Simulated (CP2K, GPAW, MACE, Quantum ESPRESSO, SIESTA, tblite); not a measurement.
# Predicting plane-wave site energies from GPAW dzp, PBE: a vacancy of O in amorphous ZrO2 at 4.89 g/cm^3 (84 atoms)

Density of this cell: 4.89 g/cm³. The cell holds 84 atoms: 28 Zr and 56 O. Its edges and angles: a = 10.544 Å, b = 10.544 Å, c = 10.544 Å, α = 90.0°, β = 90.0°, γ = 90.0°. 84 atoms (28 Zr, 56 O) placed at random at 4.89 g/cm³, melted at 5000 K for 10 ps at fixed volume with the Morse and Coulomb pair potential with partial charges (Pedone, Malavasi, Menziani, Cormack and Segre, J. Phys. Chem. B 110, 11780 (2006)). Quenched from 5000 K to 300 K at 50 K/ps and fixed volume, held 5 ps, then minimised at fixed cell. Then the atoms were relaxed with MACE MP-0b3 medium in the fixed cell.

Calculated with Quantum ESPRESSO 7.5: PBE; plane waves, SSSP efficiency, 60/480 Ry; k-points Γ. The cheaper level is PBE; dzp orbitals, PAW, h 0.18 Å; k-points Γ. Each row is one cell with a vacancy of O, relaxed with MACE MP-0b3 medium; both levels solve the same cells, and energies are counted from site O59 at each level.

| energy from GPAW dzp, PBE (eV) | energy from plane waves (eV) | site |
| --- | --- | --- |
| 0.000 | 0 | O59 |
| 0.398 | 0.2588 | O83 |
| 0.594 | ? | ? |
| 0.988 | 0.9007 | O41 |
| 1.134 | 0.9399 | O74 |

**Question.** Fit a straight line to the rows given and interpolate to the withheld row.

Worked fit:

Take u as the energy from GPAW dzp, PBE and v as that from plane waves.

```
  u (eV)    v (eV)
       0         0
0.398153  0.258763
0.988427  0.900743
 1.13356  0.939882
```

With n = 4: mean u = 0.630036, mean v = 0.524847, Σ(u − ū)² = 0.83270, Σ(u − ū)(v − v̄) = 0.73607. Slope b = 0.73607 / 0.83270 = 0.88396; intercept a = v̄ − b ū = -0.032079.

At the withheld site u = 0.5941, and v = a + b u.

Prediction at 0.594: 0.4931 eV. The run gave 0.4600 eV, so the fit is high by 0.033 eV (7.2 % of the value).

The slope of 0.88 says that GPAW dzp, PBE spreads the sites about as widely as plane waves do. Taken as it stands, without the line, its value misses the withheld site by 0.13 eV. Among the rows given, the largest miss of the fit is at 0.398, by 0.061 eV (6.5 % of the range of the table).

Limits: Few sites, one cell. The geometries are those of MACE MP-0b3 medium, not of DFT.

Wall times in the study that this comes from, which may hold more runs than are used here, on shared hosts:

| program | run | level | formula | atoms | k-mesh | basis | hardware | runs | wall time |
| --- | --- | --- | --- | --- | --- | --- | --- | --- | --- |
| Quantum ESPRESSO's pw.x | SCF | PBE | ZrO2 | 84 | 1×1×1 | – | 4 MPI ranks of Arm Neoverse V2 | 1 | 4.5 min |
| Quantum ESPRESSO's pw.x | SCF | PBE | Zr28O55 | 83 | 1×1×1 | – | 4 MPI ranks of Arm Neoverse V2 | 5 | 4.8 to 5.6 min each |

[Logs are printed without paths, hosts, clocks, repeated set-up lines and the standing remarks that a program may print on its own settings, such as how far it seeks lower states.]

[Hosts, paths, dates, database ids (printed as entryN), source tags and the programs' standing remarks are cut or masked in the printed files.]
